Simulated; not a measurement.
# Gd2CCl: parallel and opposed starts, part 2 of 2

Wanted: the moments of Gd2CCl and the energy of each order that was tried.

Plane-wave spin-polarised DFT; first run at PBEsol with U = 6 eV on Gd f; each input names its own settings.

So far, largest site moment (μB): step 2 (run 1 (ferro ++)) 6.99; step 3 (run 2 (antiferro +−)) 6.96; step 4 (run 3 (antiferro q=(0,1/2,1/2) +−+−)) 6.97; step 5 (order 4, typed as antiferro q=(0,0,1/2) +−−+) 6.97.

In doubt: warnings of the run leave room for a lower electronic state (step 7), so energies may not be the lowest and differences between runs may mislead; couplings from runs with rigid moments are approximate, which bears on exchange couplings and what follows from them.

### 6. Order 5, typed as antiferro q=(1/2,1/2,1/2) +−+−

Level of this step: PBEsol with U = 6 eV on Gd f; plane-wave spin-polarised DFT, collinear, default PAW files, self-consistent single point.

The cell is doubled to 8 atoms to hold this order.

This run holds the same structure in another cell (a 7.182 → 14.364 Å, b 7.182 → 13.881 Å, c 14.364 → 13.881 Å, α 29.8 → 15.3°, β 29.8 → 14.9°, γ 29.8 → 14.9°).

Contents of input.yaml:

```yaml
crystal:
  lattice:
    - [3.6970680756, 2.1345032486, 13.7154415644]
    - [0.0, 2.1345032486, 13.7154415644]
    - [1.8485340378, -1.0672516243, 13.7154415644]
  atoms:
    - { symbol: Gd, position: [0.614742965, 0.77051407, 0.77051407], spin: 7.0 }
    - { symbol: Gd, position: [0.114742965, 0.77051407, 0.77051407], spin: -7.0 }
    - { symbol: Gd, position: [0.885257035, 0.22948593, 0.22948593], spin: 7.0 }
    - { symbol: Gd, position: [0.385257035, 0.22948593, 0.22948593], spin: -7.0 }
    - { symbol: C, position: [0.75, 0.5, 0.5] }
    - { symbol: C, position: [0.25, 0.5, 0.5] }
    - { symbol: Cl, position: [0.0, 0.0, 0.0] }
    - { symbol: Cl, position: [0.5, 0.0, 0.0] }
magnetization:
  spin_polarized: true
kpoints:
  mp_grid: { grid: [5, 10, 10] }
hamiltonian:
  xc: pbesol
  hubbard:
    sites: [{ species: Gd, l: f, u_eff: 6.0 }]
    projectors: ortho-atomic
scf:
  occupations: { method: fermi_dirac, width: 0.15 }
checkpoint:
  write: ground.run
  compress: false
  write_wavefunctions: false
  write_every: 100000
```

The run is started by

```
$ dft run input.yaml --threads 4 --pin off --max-ram 8192MiB --backend cpu --events-out ev --progress --plain --runs-dir out
```

Numbers of over 12 decimals in the logs are rounded to 6 here.

The program printed:

```text
[...]
Crystal: 8 atoms, lattice volume = 162.351 Å³
Basis set: ecut = 420 eV, 3159 PW (Γ)
Bands: 75, of which v1, the nominal top of the filled ones, is band 47 counted from 1 (46 counted from 0)
Symmetry: 12 space group operations
[...]
k-points: 58 of 500
[...]
Free energy (F): -39535.238179 eV
[...]
Internal energy: -39535.059963 eV  (E = F + TS)
E sigma→0 (E₀):  -39535.149071 eV
Entropy (-TS):   -0.178216 eV (-22.277 meV/atom)
Fermi energy:    13.162898 eV
[...]
Occupation matrices written to <dir>
[key lines of the parts left out:]
SCF converged after 18 iterations (11 of them in the search for the orbital order of the open f shells)
Magnetization: -0.0000 μB (47.0000 up, 47.0000 down)
```

Elapsed: 1.7 min, on 4 threads of Arm Neoverse V1, shared host; peak memory 2.1 GiB; 6.6 min of CPU time.

The run ends antiferromagnetic, with moments up to 6.99 μB, 0.151 meV an atom above the first run in free energy.

### 7. Start 6: antiferro q=(0,0,1/2) +−+−

The cell is doubled to 8 atoms to hold this order.

input.yaml, the sections that differ from step 6:

```yaml
crystal:
  lattice:
    - [1.8485340378, 1.0672516243, 6.8577207822]
    - [-1.8485340378, 1.0672516243, 6.8577207822]
    - [0.0, -4.2690064972, 13.7154415644]
  atoms:
    - { symbol: Gd, position: [0.77051407, 0.77051407, 0.385257035], spin: 7.0 }
    - { symbol: Gd, position: [0.77051407, 0.77051407, 0.885257035], spin: -7.0 }
    - { symbol: Gd, position: [0.22948593, 0.22948593, 0.114742965], spin: 7.0 }
    - { symbol: Gd, position: [0.22948593, 0.22948593, 0.614742965], spin: -7.0 }
    - { symbol: C, position: [0.5, 0.5, 0.25] }
    - { symbol: C, position: [0.5, 0.5, 0.75] }
    - { symbol: Cl, position: [0.0, 0.0, 0.0] }
    - { symbol: Cl, position: [0.0, 0.0, 0.5] }
kpoints:
  mp_grid: { grid: [10, 10, 5] }
# magnetization, hamiltonian, scf, checkpoint: as in step 6
```

The program printed:

```text
[...]
Crystal: 8 atoms, lattice volume = 162.351 Å³
Basis set: ecut = 420 eV, 3155 PW (Γ)
Bands: 75, of which v1, the nominal top of the filled ones, is band 47 counted from 1 (46 counted from 0)
Symmetry: 4 space group operations
[...]
k-points: 141 of 500
[...]
Free energy (F): -39535.208002 eV
[...]
Internal energy: -39535.017404 eV  (E = F + TS)
E sigma→0 (E₀):  -39535.112703 eV
Entropy (-TS):   -0.190598 eV (-23.825 meV/atom)
Fermi energy:    13.127622 eV
[...]
Occupation matrices written to <dir>
[key lines of the parts left out:]
SCF converged after 18 iterations (11 of them in the search for the orbital order of the open f shells)
Magnetization: 0.0000 μB (47.0000 up, 47.0000 down)
```

The job ended after 4 min (4 threads; peak memory 2.9 GiB).

The run ends antiferromagnetic, with moments up to 6.97 μB, 3.92 meV an atom above the first run in free energy.

### 8. Energies of the orders

Lowest of the starts tried; no proof of the ground state. Ranking, by row:

```csv
typed order,final state,order kept,energy over the lowest (meV an atom),energy (meV a magnetic atom),largest moment (μB),net moment (μB a cell),atoms
ferro ++,ferromagnetic,yes,0,0,6.986,14.44,4
"antiferro q=(1/2,1/2,1/2) +-+-",antiferromagnetic,yes,0.151,0.301,6.986,0,8
"antiferro q=(0,0,1/2) +-+-",antiferromagnetic,yes,3.923,7.845,6.97,0,8
"antiferro q=(0,1/2,1/2) +-+-",antiferromagnetic,yes,4.263,8.525,6.969,0,8
"antiferro q=(0,0,1/2) +--+",antiferromagnetic,yes,4.415,8.829,6.968,0,8
antiferro +-,antiferromagnetic,yes,6.564,13.13,6.961,0,4
```

### 9. Against a Heisenberg model

Couplings from a run on the lowest state (rigid moments), for some of the shells:

```csv
pair,distance (Å),mean J (meV),range within the shell (meV)
Gd–Gd,3.35,2.34,0
Gd–Gd,3.70,0.384,0
Gd–Gd,4.78,-0.0448,0
Gd–Gd,4.99,0.231,0
Gd–Gd,6.04,-0.0439,0
Gd–Gd,6.21,-0.283,0
Gd–Gd,6.40,-0.229,0
Gd–Gd,7.08,0.0203,0
```

With E = −Σ J e·e over ordered pairs, summed pair by pair out to 11.73 Å, the orders cost (meV a magnetic atom):

```csv
typed order,self-consistent,from the couplings
ferro ++,0.0,0.0
"antiferro q=(1/2,1/2,1/2) +-+-",0.3,0.5
"antiferro q=(0,0,1/2) +-+-",7.8,8.1
"antiferro q=(0,1/2,1/2) +-+-",8.5,8.6
"antiferro q=(0,0,1/2) +--+",8.8,8.0
antiferro +-,13.1,12.0
```

### 10. Summary of results

```yaml
lowest_state_found: ferromagnetic (typed ferro ++)
largest_site_moment_in_that_state: 6.99 μB
net_moment_a_cell_in_that_state: 14.4 μB
next_state: antiferromagnetic, 0.301 meV a magnetic atom higher
```

In words: Of the runs that finished, the ferromagnetic state from the start «ferro ++» lies lowest, with moments up to 6.99 μB, 0.30 meV a magnetic atom below the next, an antiferromagnetic state. The two lowest states lie so close that the mesh, the functional or spin–orbit coupling could swap them. The moments on Gd change by no more than 1 % between the orders, so they keep their size. A coupling run on the lowest state with moments reads a negative rotation (-0.055 meV a cell at q = (0.29, 0.29, -0.50) of its cell, a point of a coarse mesh), so another order, collinear or not, may lie lower; for orders in the ranking the self-consistent energies outweigh this reading. The couplings rank the orders otherwise than the self-consistent runs; why was not tested. These are free energies at a smearing of 0.15 eV.

Caveats: Only free energies at a smearing of 0.15 eV are compared; with states at the Fermi level the differences shift at zero width. Only the starts of this study were tried; further patterns, canted and longer-period orders are not in the ranking. The cell is a computed entry of a database, at its computed volume; whether it is the phase that this substance takes at low temperature was not checked, so the results belong to this structure alone. The 4f shell is half filled, so it carries no orbital moment to first order.

[Logs and program files are shortened in this print: banners, set-up blocks, solver, clock and traceback lines can be left out without a mark of their own.]

[Logs are printed without paths, hosts, clocks, repeated set-up lines and the standing remarks that a program may print on its own settings, such as how far it seeks lower states.]

[Hosts, paths, dates, database ids (printed as entryN), source tags and the programs' standing remarks are cut or masked in the printed files.]

[Where a cell is said to come from a database of computed structures, the database is the Materials Project.]
